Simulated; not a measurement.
# B2O3 (P3_121): the gap up the ladder of methods, part 2 of 2

Wanted: a ladder of band gaps for B2O3 (P3_121), from density functionals to G0W0.

Density functionals, hybrids and G0W0, plane waves, PAW. Known limits of the many-body steps: finite bands, screening cutoff and k mesh; no spin-orbit coupling in G0W0.

So far. Step 5 (PBE0 on the 6×6×2 mesh): Over mesh and listed points the gap is 9.305 eV, from k = (0.233, 0.233, 0.500) to k = (0.000, 0.000, 0.500). The least direct gap found is 9.546 eV, at k = (0.000, 0.000, 0.500). On the 6×6×2 mesh alone the same run gives 9.313 eV, so that mesh misses an edge of PBE0: 9.313 − 9.305 = +0.008 eV. PBE0 against HSE06: 9.305 − 8.517 = +0.788 eV, with the same mesh, files and cutoff, and both edges at the same k points.

In doubt: masses and optical values from hybrid runs of this build are listed as unsure (steps 7, 8), which bears on the screening that GW takes from such a start.

**7. G0W0@HSE06, 6×6×2 mesh, 346 empty bands, screening to 108 eV, PAW set soft_1 files**

This step: G0W0 on HSE06, plane waves, PAW; PAW set soft_1.

input.yaml

```yaml
crystal:
  lattice:
    - [4.3358, 0.0, 0.0]
    - [-2.1679, 3.7549129457, 0.0]
    - [0.0, 0.0, 8.3397]
  atoms:
    - { symbol: B, position: [0.3954, 0.2299, 0.2244] }
    - { symbol: B, position: [0.7701, 0.1655, 0.5577333333] }
    - { symbol: B, position: [0.8345, 0.6046, 0.8910666667] }
    - { symbol: B, position: [0.2299, 0.3954, 0.7756] }
    - { symbol: B, position: [0.1655, 0.7701, 0.4422666667] }
    - { symbol: B, position: [0.6046, 0.8345, 0.1089333333] }
    - { symbol: O, position: [0.6009, 0.1477, 0.1282] }
    - { symbol: O, position: [0.8523, 0.4532, 0.4615333333] }
    - { symbol: O, position: [0.5468, 0.3991, 0.7948666667] }
    - { symbol: O, position: [0.1477, 0.6009, 0.8718] }
    - { symbol: O, position: [0.4532, 0.8523, 0.5384666667] }
    - { symbol: O, position: [0.3991, 0.5468, 0.2051333333] }
    - { symbol: O, position: [0.1607, 0.0, 0.3333333333] }
    - { symbol: O, position: [0.0, 0.1607, 0.6666666667] }
    - { symbol: O, position: [0.8393, 0.8393, 0.0] }
kpoints:
  mp_grid: { grid: [6, 6, 2] }
hamiltonian:
  xc: hse06
  pseudopotentials: { kind: paw, paw: { folder: soft_1 } }
scf:
  occupations: { method: fixed }
gw:
  n_empty_bands: 346
  ecut_chi: 108
  qp_bands: [v4, c4]
  qp_kpoints: band_edges
  screening: { model: contour_deformation }
```

Command:

```console
$ dft run input.yaml --threads 3 --pin off --max-ram 92160MiB --backend cuda --events-out ev --progress --plain --runs-dir out --devices 1 --max-vram 13GiB
```

Numbers of over 12 decimals in the logs are rounded to 6 here.

The log of the run:

```text
GPUs: using 1 of 1 available (devices: 1).
[...]
GPU FFT provider: cuFFT
GPU libraries: cuBLAS 13.8.2, cuFFT 12.4.0, cuSOLVER 12.3.4
Crystal: 15 atoms, lattice volume = 135.775 Å³
Basis set: ecut = 420 eV, 2685 PW (Γ)
Bands: 51, of which v1, the nominal top of the filled ones, is band 36 counted from 1 (35 counted from 0)
Symmetry: 6 space group operations
[...]
k-points: 14 of 72 (time reversal used)
[...]
0    39     10.2007    -7.0231    -3.9556   -12.1256  0.8643    11.3539    11.3476  root
     0    40     10.7913    -7.1558    -3.5956   -11.5022  0.8798    11.5445    11.5421  root
[...]
13    37     10.5911    -7.0862    -3.9819   -12.2337  0.8623    11.7637    11.7568  root
    13    38     11.6223    -7.5175    -4.1929   -12.9810  0.8549    12.9021    12.8929  root
    13    39     11.6223    -7.5175    -4.1929   -12.9810  0.8549    12.9021    12.8929  root
    13    40     12.7752    -8.4246    -4.1285   -13.8821  0.8501    14.1151    14.1041  root
[key lines of the parts left out:]
Free energy (F): -6055.337333 eV
Fermi energy:    1.307344 eV
```

Run time: 86 s. Hardware: 1 × NVIDIA H100 80GB HBM3 (shared by 6 runs) with 3 threads of AMD EPYC 7R13 (Zen 3), shared host; peak memory 2.4 GiB.

This step gave:

| Quantity | Value |
| --- | --- |
| bands summed | 382 |
| RPA ε∞ on this mesh (eigenvalues) | 2.358, 2.413, 2.413 |
| plane waves in the screening matrix | 339 |
| G0W0 gap over the corrected points | 10.25 eV |
| k of the valence top | 0.1667, 0.3333, -0.5 |
| k of the conduction bottom | 0, 0, -0.5 |
| starting gap on the mesh | 8.525 eV |
| Z at the valence top | 0.8288 |
| Z at the conduction bottom | 0.8650 |
| least direct G0W0 gap over the corrected points | 10.53 eV |

Over all 14 irreducible mesh points the G0W0 gap is 10.251 eV, from k = (0.167, 0.333, -0.500) to k = (0.000, 0.000, -0.500). The HSE06 gap of this run on the mesh is 8.525 eV. The two states that bound the G0W0 gap lie that far apart at the start, so the correction of the gap is 10.251 − 8.525 = +1.726 eV. G0W0@HSE06 against G0W0@LDA with 382 bands (a further run, in the table below): 10.251 − 9.328 = +0.923 eV, with the same mesh, files and cutoffs, and both edges at the same k points.

**8. G0W0@PBE0, 6×6×2 mesh, 346 empty bands, screening to 108 eV, PAW set soft_1 files**

This step: G0W0 on PBE0, plane waves, PAW; PAW set soft_1.

Changes to input.yaml since step 7:

```diff
@@ -24,3 +24,3 @@
 hamiltonian:
-  xc: hse06
+  xc: pbe0
   pseudopotentials: { kind: paw, paw: { folder: soft_1 } }
```

The log of the run:

```text
GPUs: using 1 of 1 available (devices: 1).
[...]
GPU FFT provider: cuFFT
GPU libraries: cuBLAS 13.8.2, cuFFT 12.4.0, cuSOLVER 12.3.4
Crystal: 15 atoms, lattice volume = 135.775 Å³
Basis set: ecut = 420 eV, 2685 PW (Γ)
Bands: 51, of which v1, the nominal top of the filled ones, is band 36 counted from 1 (35 counted from 0)
Symmetry: 6 space group operations
[...]
k-points: 14 of 72 (time reversal used)
[...]
0    39     10.5833    -7.0055    -3.8518   -11.7241  0.8709    11.4533    11.4502  root
     0    40     11.1438    -7.1514    -3.5022   -11.1423  0.8854    11.6333    11.6325  root
[...]
13    37     10.9755    -7.0690    -3.8748   -11.8303  0.8691    11.8654    11.8620  root
    13    38     12.0145    -7.5060    -4.0751   -12.5762  0.8622    13.0145    13.0096  root
    13    39     12.0145    -7.5060    -4.0751   -12.5762  0.8622    13.0145    13.0096  root
    13    40     13.1656    -8.4152    -4.0022   -13.4764  0.8579    14.2305    14.2245  root
[key lines of the parts left out:]
Free energy (F): -6056.385525 eV
Fermi energy:    0.901125 eV
```

Run time: 78 s. Hardware: 1 × NVIDIA H100 80GB HBM3 (shared by 6 runs) with 3 threads; peak memory 2.4 GiB.

This step gave:

```
bands summed                                    : 382
RPA ε∞ on this mesh (eigenvalues)               : 2.293, 2.345, 2.345
plane waves in the screening matrix             : 339
G0W0 gap over the corrected points              : 10.48 eV
k of the valence top                            : 0.1667, 0.3333, -0.5
k of the conduction bottom                      : 0, 0, -0.5
starting gap on the mesh                        : 9.313 eV
Z at the valence top                            : 0.8367
Z at the conduction bottom                      : 0.8716
least direct G0W0 gap over the corrected points : 10.76 eV
```

Over all 14 irreducible mesh points the G0W0 gap is 10.477 eV, from k = (0.167, 0.333, -0.500) to k = (0.000, 0.000, -0.500). The PBE0 gap of this run on the mesh is 9.313 eV. The two states that bound the G0W0 gap lie that far apart at the start, so the correction of the gap is 10.477 − 9.313 = +1.164 eV. G0W0@PBE0 against G0W0@HSE06 with 382 bands: 10.477 − 10.251 = +0.226 eV, with the same mesh, files and cutoffs, and both edges at the same k points.

**9. The ladder**

Each gap is the least one over the points named; times are wall times on shared hosts, not benchmarks. A G0W0 time includes the run's own self-consistent start. Runs with listed points see these and the mesh alone, so an edge that moves elsewhere is missed. Rows marked * are further runs, not shown as steps, whose inputs differ from the G0W0 step on the same start in the columns given; solver thresholds can differ too. Symmetry makes (0.000, 0.000, 0.500) and (0.000, 0.000, -0.500) one point.

| level | mesh | files, cutoff | bands summed, screening | points | gap (eV) | valence top | conduction bottom | least direct gap (eV) | time |
| --- | --- | --- | --- | --- | --- | --- | --- | --- | --- |
| LDA | 6×6×4 | soft_1 PAW, 420 eV | - | mesh and path | 6.322 | (0.233, 0.233, 0.500) | (0.000, 0.000, 0.450) | 6.554 | 12 s |
| r2SCAN | 6×6×4 | soft_1 PAW, 500 eV | - | mesh and listed points | 7.402 | (0.233, 0.233, 0.500) | (0.000, 0.000, 0.500) | 7.635 | 10 s |
| HSE06 | 6×6×2 | soft_1 PAW, 420 eV | - | mesh and listed points | 8.517 | (0.233, 0.233, 0.500) | (0.000, 0.000, 0.500) | 8.756 | 50 s |
| PBE0 | 6×6×2 | soft_1 PAW, 420 eV | - | mesh and listed points | 9.305 | (0.233, 0.233, 0.500) | (0.000, 0.000, 0.500) | 9.546 | 48 s |
| G0W0@LDA* | 6×6×2 | soft_1 PAW, 420 eV | 158, 54 eV | all 14 irreducible mesh points | 9.518 | (0.167, 0.333, -0.500) | (0.000, 0.000, -0.500) | 9.802 | 13 s |
| G0W0@LDA* | 6×6×2 | soft_1 PAW, 420 eV | 382, 108 eV | all 14 irreducible mesh points | 9.328 | (0.167, 0.333, -0.500) | (0.000, 0.000, -0.500) | 9.599 | 25 s |
| G0W0@LDA | 6×6×2 | soft_1 PAW, 420 eV | 780, 180 eV | all 14 irreducible mesh points | 9.432 | (0.167, 0.333, -0.500) | (0.000, 0.000, -0.500) | 9.694 | 87 s |
| G0W0@HSE06 | 6×6×2 | soft_1 PAW, 420 eV | 382, 108 eV | all 14 irreducible mesh points | 10.251 | (0.167, 0.333, -0.500) | (0.000, 0.000, -0.500) | 10.531 | 86 s |
| G0W0@PBE0 | 6×6×2 | soft_1 PAW, 420 eV | 382, 108 eV | all 14 irreducible mesh points | 10.477 | (0.167, 0.333, -0.500) | (0.000, 0.000, -0.500) | 10.760 | 78 s |

**10. Outcome**

| Property | Result |
| --- | --- |
| LDA, over mesh and path | 6.322 eV |
| r2SCAN, over mesh and listed points | 7.402 eV |
| HSE06, over mesh and listed points | 8.517 eV |
| PBE0, over mesh and listed points | 9.305 eV |
| G0W0@LDA (780 bands, 6×6×2), over all 14 irreducible mesh points | 9.432 eV |
| G0W0@HSE06, over all 14 irreducible mesh points | 10.251 eV |
| G0W0@PBE0, over all 14 irreducible mesh points | 10.477 eV |
| known limits | finite bands, screening cutoff and k mesh; no spin-orbit coupling in G0W0 |

**Reading.** The rows run from 6.322 eV (LDA) to 10.477 eV (G0W0@PBE0). They differ in mesh, plane-wave cutoff, bands and screening cutoff of G0W0 and the points over which the gap was sought as well as in level, so only pairs that share these are like for like. PBE0 against HSE06: 9.305 − 8.517 = +0.788 eV, with the same mesh, files and cutoff, and both edges at the same k points. G0W0@HSE06 against G0W0@LDA with 382 bands: 10.251 − 9.328 = +0.923 eV, with the same mesh, files and cutoffs, and both edges at the same k points. G0W0@PBE0 against G0W0@HSE06 with 382 bands: 10.477 − 10.251 = +0.226 eV, with the same mesh, files and cutoffs, and both edges at the same k points. G0W0@LDA (780 bands, 6×6×2) moves the gap of its own start on the mesh by 9.432 − 6.330 = +3.102 eV, between the same two levels. Over mesh and path, LDA puts the valence top at k = (0.233, 0.233, 0.500) and conduction bottom at k = (0.000, 0.000, 0.450), where no G0W0 correction was computed. The G0W0 gap over the whole zone is therefore not known from this run; at its settings it can only be equal to or under the 9.432 eV found, and no correction is carried over from another point. For the start itself the gap is 6.322 eV over mesh and path and 6.330 eV on the mesh of the G0W0 run, in runs that differ in mesh (6×6×4 and 6×6×2). G0W0@HSE06 moves the gap of its own start on the mesh by 10.251 − 8.525 = +1.726 eV, between the same two levels. Over mesh and listed points, HSE06 puts the valence top at k = (0.233, 0.233, 0.500), where no G0W0 correction was computed. The G0W0 gap over the whole zone is therefore not known from this run; at its settings it can only be equal to or under the 10.251 eV found, and no correction is carried over from another point. For the start itself the gap is 8.517 eV over mesh and listed points and 8.525 eV on the mesh of the G0W0 run. G0W0@PBE0 moves the gap of its own start on the mesh by 10.477 − 9.313 = +1.164 eV, between the same two levels. Over mesh and listed points, PBE0 puts the valence top at k = (0.233, 0.233, 0.500), where no G0W0 correction was computed. The G0W0 gap over the whole zone is therefore not known from this run; at its settings it can only be equal to or under the 10.477 eV found, and no correction is carried over from another point. For the start itself the gap is 9.305 eV over mesh and listed points and 9.313 eV on the mesh of the G0W0 run. For G0W0@LDA: from 158 bands and 54 eV to 780 bands and 180 eV the gap moves by 9.432 − 9.518 = −0.086 eV (rung by rung 9.518, 9.328, 9.432 eV); bands and screening cutoff rise together, so their parts are not told apart. The gap turns back along the series (9.518, 9.328, 9.432 eV), so no line is drawn and the limit is not known. The other G0W0 rows are shown at one basis each (382 bands), so their distance from the limit is not known here. The G0W0 runs are scalar-relativistic. No pair of G0W0 runs that differ in the mesh alone is shown (6×6×2 is a supercell whose nearest images lie 17 Å apart), so the error from the mesh is not known here. G0W0@LDA runs of this series with other atomic data on the same mesh, not shown as steps, give 9.324 eV (hard PAW, 930 eV, 382 bands, screening to 108 eV; the table's row with the same empty bands and screening cutoff has 9.328 eV); where bands and cutoffs differ too, the part of the files is not isolated.

[Paths, hosts, dates, memory and timing lines, banners, echoed tables and standing remarks are left out of the program output.]

[Logs are printed without paths, hosts, clocks, repeated set-up lines and the standing remarks that a program may print on its own settings, such as how far it seeks lower states.]

[Runs of the session that timed out or met a known fault of the program may be left out.]

[Cells called generated may have been cut or substituted from an entry of the Crystallography Open Database or the Materials Project.]

[Hosts, paths, dates, database ids (printed as entryN), source tags and the programs' standing remarks are cut or masked in the printed files.]

[Where an RPA ε∞ is given, it is that of the G0W0 mesh and is not shown converged in it. Names of k-points follow the symmetry that the program found, which can be lower than the space group named. Band edges on a path are those of the sampled points; other points can move an edge, and change direct to indirect where valleys lie close.]

[Hybrid gaps are those of their k-mesh and are not shown converged in it.]
